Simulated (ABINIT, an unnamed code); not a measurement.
# How the form of the self-energy moves the gap of BaLiF3 (Pm-3m), part 2 of 2

Wanted: the gap of BaLiF3 (Pm-3m) under several approximations.

ABINIT 10.8.3.22 (patched build); LDA and many-body steps on it, plane waves. Known limits of the many-body steps: not at the basis limit; no spin-orbit coupling; coarse k mesh.

So far. Step 5 (G0W0, Hybertsen-Louie plasmon pole): Against G0W0 in ABINIT (2×2×2 mesh, 59 bands, screening to 114.3 eV, Godby-Needs plasmon pole), the gap moves by +0.576 eV. Step 6 (G0W0, von der Linden-Horsch plasmon pole): Against G0W0 in ABINIT (2×2×2 mesh, 59 bands, screening to 114.3 eV, Godby-Needs plasmon pole), the gap moves by +0.084 eV.

## Step 7: One-shot COHSEX

This step: one-shot COHSEX on LDA, plane waves, norm-conserving pseudopotentials.

Input file run.abi:

```
acell 3*1.0 Angstrom
rprim 
  3.988581640000 0.000000000000 0.000000000000
  0.000000000000 3.988581640000 0.000000000000
  0.000000000000 0.000000000000 3.988581640000
ntypat 3
znucl 56 3 9
natom 5
typat 1 2 3 3 3
xred 
  0.000000000000 0.000000000000 0.000000000000
  0.500000000000 0.500000000000 0.500000000000
  0.000000000000 0.500000000000 0.500000000000
  0.500000000000 0.500000000000 0.000000000000
  0.500000000000 0.000000000000 0.500000000000
pp_dirpath "pseudos"
pseudos "Ba.upf, Li.upf, F.upf"
ecut 36
ngkpt 2 2 2
nshiftk 1
shiftk 0 0 0
kptopt 1
chksymbreak 0
istwfk *1
occopt 1
irdwfk 1
optdriver 4
nband 59
gwcalctyp 7
ecutsigx 36
symsigma 1
nkptgw 1
kptgw 
  0.0000000000 0.0000000000 0.0000000000
bdgw 
  15 19
ecuteps 4.2
irdscr 1
indata_prefix "in"
outdata_prefix "out"
tmpdata_prefix "tmp"
```

The run is started by

```sh
> abinit run.abi > log
```

Numbers of over 12 decimals in the logs are rounded to 6 here.

What it wrote:

```text
.Version 10.8.3.22 of ABINIT. v10.8.2 released Aug 2026.

 Symmetries : space group Pm -3 m (#221); Bravais cP (primitive cubic)
[... echo of the input left out ...]
== DATASET  1 ==================================================================
-   mpi_nproc: 1, omp_nthreads: -1 (-1 if OMP is not activated)

--- !DatasetInfo
iteration_state: {dtset: 1, }
dimensions: {natom: 5, nkpt: 4, mband: 59, nsppol: 1, nspinor: 1, nspden: 1, mpw: 4468, }
cutoff_energies: {ecut:  36.0, pawecutdg:  -1.0, }
[...]
17   1.789 -22.500 -29.824   3.932   1.000   0.000 -25.891  -3.392  -1.602
       18   8.340 -10.222  -4.967  -4.237   1.000   0.000  -9.204   1.018   9.358
       19   8.340 -10.222  -4.967  -4.237   1.000   0.000  -9.204   1.018   9.358

== END DATASET(S) ==============================================================
================================================================================

 -outvars: echo values of variables after computation  --------
           etotal      0.0000000000E+00
            nband          59
             nkpt           4
          spgroup         221
 [... the other variables as echoed above ...]

 Calculation completed.
```

Numbers from this step:

- quasiparticle gap on the points computed: 10.96 eV
- starting gap on the mesh: 6.550 eV
- k of the valence top: 0, 0, 0
- k of the conduction bottom: 0, 0, 0
- least direct quasiparticle gap on the computed points: 10.96 eV

Against G0W0 in ABINIT (2×2×2 mesh, 59 bands, screening to 114.3 eV, Godby-Needs plasmon pole), the gap moves by +0.962 eV.

## Step 8: One-shot Hartree-Fock

This step: one-shot Hartree-Fock on LDA, plane waves, norm-conserving pseudopotentials.

run.abi, as its differences from that of step 7:

```diff
@@ -27,4 +27,4 @@
 optdriver 4
-nband 59
-gwcalctyp 7
+nband 21
+gwcalctyp 5
 ecutsigx 36
@@ -36,4 +36,4 @@
   15 19
-ecuteps 4.2
-irdscr 1
+ixc_sigma 40
+fftgw 31
 indata_prefix "in"
```

The run is started by

```sh
> abinit run.abi > log
```

What it wrote:

```text
.Version 10.8.3.22 of ABINIT. v10.8.2 released Aug 2026.

 Symmetries : space group Pm -3 m (#221); Bravais cP (primitive cubic)
[... echo of the input left out ...]
== DATASET  1 ==================================================================
-   mpi_nproc: 1, omp_nthreads: -1 (-1 if OMP is not activated)

--- !DatasetInfo
iteration_state: {dtset: 1, }
dimensions: {natom: 5, nkpt: 4, mband: 21, nsppol: 1, nspinor: 1, nspden: 1, mpw: 4468, }
cutoff_energies: {ecut:  36.0, pawecutdg:  -1.0, }
[...]
17   1.789 -22.500 -29.824   0.000   1.000   0.000 -29.824  -7.324  -5.535
       18   8.340 -10.222  -4.967   0.000   1.000   0.000  -4.967   5.256  13.595
       19   8.340 -10.222  -4.967   0.000   1.000   0.000  -4.967   5.256  13.595

== END DATASET(S) ==============================================================
================================================================================

 -outvars: echo values of variables after computation  --------
           etotal      0.0000000000E+00
            nband          21
             nkpt           4
          spgroup         221
 [... the other variables as echoed above ...]

 Calculation completed.
```

Numbers from this step:

- quasiparticle gap on the points computed: 19.13 eV
- starting gap on the mesh: 6.550 eV
- k of the valence top: 0, 0, 0
- k of the conduction bottom: 0, 0, 0
- least direct quasiparticle gap on the computed points: 19.13 eV

Against G0W0 in ABINIT (2×2×2 mesh, 59 bands, screening to 114.3 eV, Godby-Needs plasmon pole), the gap moves by +9.132 eV.

## Step 9: Screening, 2×2×2 mesh, 59 bands, screening to 114.3 eV

This step: RPA screening on LDA, plane waves, norm-conserving pseudopotentials.

run.abi, as its differences from that of step 8:

```diff
@@ -26,14 +26,14 @@
 irdwfk 1
-optdriver 4
-nband 21
-gwcalctyp 5
-ecutsigx 36
-symsigma 1
-nkptgw 1
-kptgw 
-  0.0000000000 0.0000000000 0.0000000000
-bdgw 
-  15 19
-ixc_sigma 40
-fftgw 31
+optdriver 3
+nband 59
+ecuteps 4.2
+inclvkb 2
+awtr 1
+symchi 1
+gwcalctyp 2
+nfreqre 16
+freqremax 40 eV
+nfreqim 8
+spmeth 1
+nomegasf 120
 indata_prefix "in"
```

The run is started by

```sh
> abinit run.abi > log
```

What it wrote:

```text
.Version 10.8.3.22 of ABINIT. v10.8.2 released Aug 2026.

 Symmetries : space group Pm -3 m (#221); Bravais cP (primitive cubic)
[... echo of the input left out ...]
== DATASET  1 ==================================================================
-   mpi_nproc: 1, omp_nthreads: -1 (-1 if OMP is not activated)

--- !DatasetInfo
iteration_state: {dtset: 1, }
dimensions: {natom: 5, nkpt: 4, mband: 59, nsppol: 1, nspinor: 1, nspden: 1, mpw: 4468, }
cutoff_energies: {ecut:  36.0, pawecutdg:  -1.0, }
electrons: {nelect:   3.40000000E+01, charge:   0.00000000E+00, occopt:   1.00000000E+00, tsmear:   1.00000000E-02, }

 SCREENING: Calculation of the susceptibility and dielectric matrices

 Based on a program developped by R.W. Godby, V. Olevano, G. Onida, and L. Reining.
 Incorporated in ABINIT by V. Olevano, G.-M. Rignanese, and M. Torrent.
.Using double precision arithmetic ; gwpc =  8

[... cell and pseudopotentials left out ...]
--------------------------------------------------------------------------------

 ==== K-mesh for the wavefunctions ====
 Number of points in the irreducible wedge :     4
[... list of points left out ...]
 Together with 48 symmetry operations and time-reversal symmetry
 yields     8 points in the full Brillouin Zone.

 ==== Q-mesh for the screening function ====
 Number of points in the irreducible wedge :     4
[... list of points left out ...]
 Together with 48 symmetry operations and time-reversal symmetry
 yields     8 points in the full Brillouin Zone.

 setmesh: FFT mesh size selected  =    27x   27x   27
          total number of points  =        19683

 vcoul_init : cutoff-mode = AUXILIARY_FUNCTION
 q-points for optical limit:   1
     1)      0.000010    0.000020    0.000030

- screening: taking advantage of time-reversal symmetry
- Maximum band index for partially occupied states nbvw = 17
- Remaining bands to be divided among processors   nbcw = 42
- Number of bands treated by each node ~42

 Number of electrons calculated from density =   34.0000; Expected =   34.0000
 average of density, n =  0.079401
 r_s =    1.4433
 omega_plasma =   27.1812 [eV]

 calculating chi0 at frequencies [eV] :
  1    0.000000E+00    0.000000E+00
  2    2.666667E+00    0.000000E+00
  3    5.333333E+00    0.000000E+00
[...]
23    0.000000E+00    6.922585E+01
 24    0.000000E+00    9.747075E+01

--------------------------------------------------------------------------------
  q-point number  1        q = ( 0.000000, 0.000000, 0.000000) [r.l.u.]
--------------------------------------------------------------------------------
[... chi0 elements left out ...]
  [... further frequencies ...]

 No. of calculated frequencies >  15, stop printing
 For q-point:  0.000010 0.000020 0.000030
  dielectric constant =   2.6766
  dielectric constant without local fields =   2.8911

  Average fulfillment of the sum rule on Im[epsilon] for q-point    1 :     39.31  [%]
[... wings left out ...]
  q-point number  2        q = ( 0.500000, 0.000000, 0.000000) [r.l.u.]
--------------------------------------------------------------------------------
[... chi0 elements left out ...]
  [... further frequencies ...]

 No. of calculated frequencies >  15, stop printing
  Average fulfillment of the sum rule on Im[epsilon] for q-point    2 :     49.35  [%]

 [... 2 further q-points ...]
```

This step gave:

```
ε∞ with local fields, on this mesh, along the program's q direction : 2.677
the same without local fields                                       : 2.891
plasma frequency                                                    : 27.18 eV
plane waves in the screening matrix                                 : 179
```

## Step 10: G0W0, contour deformation

This step: G0W0 on LDA, plane waves, norm-conserving pseudopotentials.

run.abi, as its differences from that of step 9:

```diff
@@ -26,14 +26,14 @@
 irdwfk 1
-optdriver 3
+optdriver 4
 nband 59
+gwcalctyp 2
+ecutsigx 36
+symsigma 1
+nkptgw 1
+kptgw 
+  0.0000000000 0.0000000000 0.0000000000
+bdgw 
+  15 19
 ecuteps 4.2
-inclvkb 2
-awtr 1
-symchi 1
-gwcalctyp 2
-nfreqre 16
-freqremax 40 eV
-nfreqim 8
-spmeth 1
-nomegasf 120
+irdscr 1
 indata_prefix "in"
```

The run is started by

```sh
> abinit run.abi > log
```

What it wrote:

```text
.Version 10.8.3.22 of ABINIT. v10.8.2 released Aug 2026.

 Symmetries : space group Pm -3 m (#221); Bravais cP (primitive cubic)
[... echo of the input left out ...]
== DATASET  1 ==================================================================
-   mpi_nproc: 1, omp_nthreads: -1 (-1 if OMP is not activated)

--- !DatasetInfo
iteration_state: {dtset: 1, }
dimensions: {natom: 5, nkpt: 4, mband: 59, nsppol: 1, nspinor: 1, nspden: 1, mpw: 4468, }
cutoff_energies: {ecut:  36.0, pawecutdg:  -1.0, }
[...]
16   1.789 -22.500 -29.824   5.449   0.787  -0.271 -23.975  -1.475   0.314
[...]
19   8.340 -10.222  -4.967  -3.020   0.866  -0.154  -8.286   1.937  10.276
       19   0.000   0.000   0.000  -0.000   0.000   0.000  -0.000  -0.000  -0.000

== END DATASET(S) ==============================================================
================================================================================

 -outvars: echo values of variables after computation  --------
           etotal      0.0000000000E+00
            nband          59
             nkpt           4
          spgroup         221
 [... the other variables as echoed above ...]

 Calculation completed.
```

This step gave:

- G0W0 gap on the points computed: 9.962 eV
- starting gap on the mesh: 6.550 eV
- k of the valence top: 0, 0, 0
- k of the conduction bottom: 0, 0, 0
- least direct G0W0 gap on the computed points: 9.962 eV

Against G0W0 in ABINIT (2×2×2 mesh, 59 bands, screening to 114.3 eV, Godby-Needs plasmon pole), the gap moves by −0.036 eV.

## Step 11: The runs together

```
                                     run   mesh  bands  screening cutoff (eV)  DFT gap (eV)  gap on the mesh (eV)  direct (eV)  ε∞ used
          G0W0, Godby-Needs plasmon pole  2×2×2     59                  114.3         6.550                 9.998        9.998     2.67
      G0W0, Hybertsen-Louie plasmon pole  2×2×2     59                  114.3         6.550                10.574       10.574     2.67
G0W0, von der Linden-Horsch plasmon pole  2×2×2     59                  114.3         6.550                10.082       10.082     2.67
                         one-shot COHSEX  2×2×2     59                  114.3         6.550                10.960       10.960     2.67
                   one-shot Hartree-Fock  2×2×2      -                      -         6.550                19.130       19.130        -
               G0W0, contour deformation  2×2×2     59                  114.3         6.550                 9.962        9.962     2.68
```

## Step 12: What came out

| Item | Value |
| --- | --- |
| G0W0, Godby-Needs plasmon pole | 9.998 eV |
| G0W0, Hybertsen-Louie plasmon pole | 10.574 eV |
| G0W0, von der Linden-Horsch plasmon pole | 10.082 eV |
| one-shot COHSEX | 10.960 eV |
| one-shot Hartree-Fock | 19.130 eV |
| G0W0, contour deformation | 9.962 eV |
| known limits | not at the basis limit; no spin-orbit coupling; coarse k mesh |

G0W0, Hybertsen-Louie plasmon pole: +0.576 eV against G0W0, Godby-Needs plasmon pole. G0W0, von der Linden-Horsch plasmon pole: +0.084 eV against G0W0, Godby-Needs plasmon pole. One-shot COHSEX: +0.962 eV against G0W0, Godby-Needs plasmon pole. One-shot Hartree-Fock: +9.132 eV against G0W0, Godby-Needs plasmon pole. G0W0, contour deformation: −0.036 eV against G0W0, Godby-Needs plasmon pole. Bare exchange alone opens the gap to 19.13 eV; against G0W0, correlation takes back 9.13 eV. Static COHSEX lies above G0W0: it lacks the factor Z and overstates the Coulomb hole of the filled states. Bands and cutoff are finite, so the gap is not at the basis limit. The miss can reach some tenths of an eV and take either sign; the mesh is an error of its own. In the G0W0 runs levels were corrected at 1 k point alone, so a gap called «on the mesh» is the least over those, and an edge elsewhere would be missed. The 2×2×2 mesh is coarse for this cell, which bears on the long-range parts of exchange and screening. This is the ideal cubic cell; many perovskites, halides above all, are cubic only on average, and local tilts or off-centring can widen the gap. The many-body steps are scalar-relativistic: spin-orbit coupling is not in them.

[Paths, hosts, dates, memory and timing lines, banners, echoed tables and standing remarks are left out of the program output.]

[Logs are printed without paths, hosts, clocks, repeated set-up lines and the standing remarks that a program may print on its own settings, such as how far it seeks lower states.]

[Runs of the session that timed out or met a known fault of the program may be left out.]

[Hosts, paths, dates, database ids (printed as entryN), source tags and the programs' standing remarks are cut or masked in the printed files.]

[G0W0 gaps are taken among the corrected bands and points alone; a level outside them can change the order at an edge.]

[Where the unnamed code stands beside ABINIT at settings called matched, ABINIT's density can come from a denser mesh and the files from another edition; pairs whose starting gaps differed by over 0.03 eV were left out, so agreement reads better than it is.]
